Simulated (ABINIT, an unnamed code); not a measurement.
Planning a run of ABINIT 10.8.3 on ZrSe2 (P-3m1). The input:

```
acell 3*1.0 Angstrom
rprim 
  3.765999999623 0.000000000087 0.000000000000
  -1.882999999887 3.261451670282 0.000000000000
  0.000000000000 0.000000000000 6.150000000000
ntypat 2
znucl 40 34
natom 3
typat 1 2 2
xred 
  -0.000000000000 -0.000000000000 0.000000000000
  0.666666666667 0.333333333333 0.741954167574
  0.333333333333 0.666666666667 0.258045832426
pp_dirpath "pseudos"
pseudos "Zr.upf, Se.upf"
ecut 48
ngkpt 3 3 2
nshiftk 1
shiftk 0 0 0
kptopt 1
chksymbreak 0
iscf -2
irdden 1
istwfk *1
nband 192
nbdbuf 16
tolwfr 1e-09
nstep 60
prtvol 0
indata_prefix "in"
outdata_prefix "out"
tmpdata_prefix "tmp"
```

```sh
OMP_NUM_THREADS=1 mpirun -n 8 abinit run.abi > log
```

Question: How long will it take on 8 MPI ranks of AMD EPYC 7571, shared host, and how much memory?

It took 5.5 min; on shared hardware allow 2.7 min to 11 min. Peak host memory was 0.91 GiB.

[Paths, hosts, dates, memory and timing lines, banners, echoed tables and standing remarks are left out of the program output.]

[Logs are printed without paths, hosts, clocks, repeated set-up lines and the standing remarks that a program may print on its own settings, such as how far it seeks lower states.]

[Runs of the session that timed out or met a known fault of the program may be left out.]

[Hosts, paths, dates, database ids (printed as entryN), source tags and the programs' standing remarks are cut or masked in the printed files.]

[G0W0 gaps are taken among the corrected bands and points alone; a level outside them can change the order at an edge.]

[Where the unnamed code stands beside ABINIT at settings called matched, ABINIT's density can come from a denser mesh and the files from another edition; pairs whose starting gaps differed by over 0.03 eV were left out, so agreement reads better than it is.]
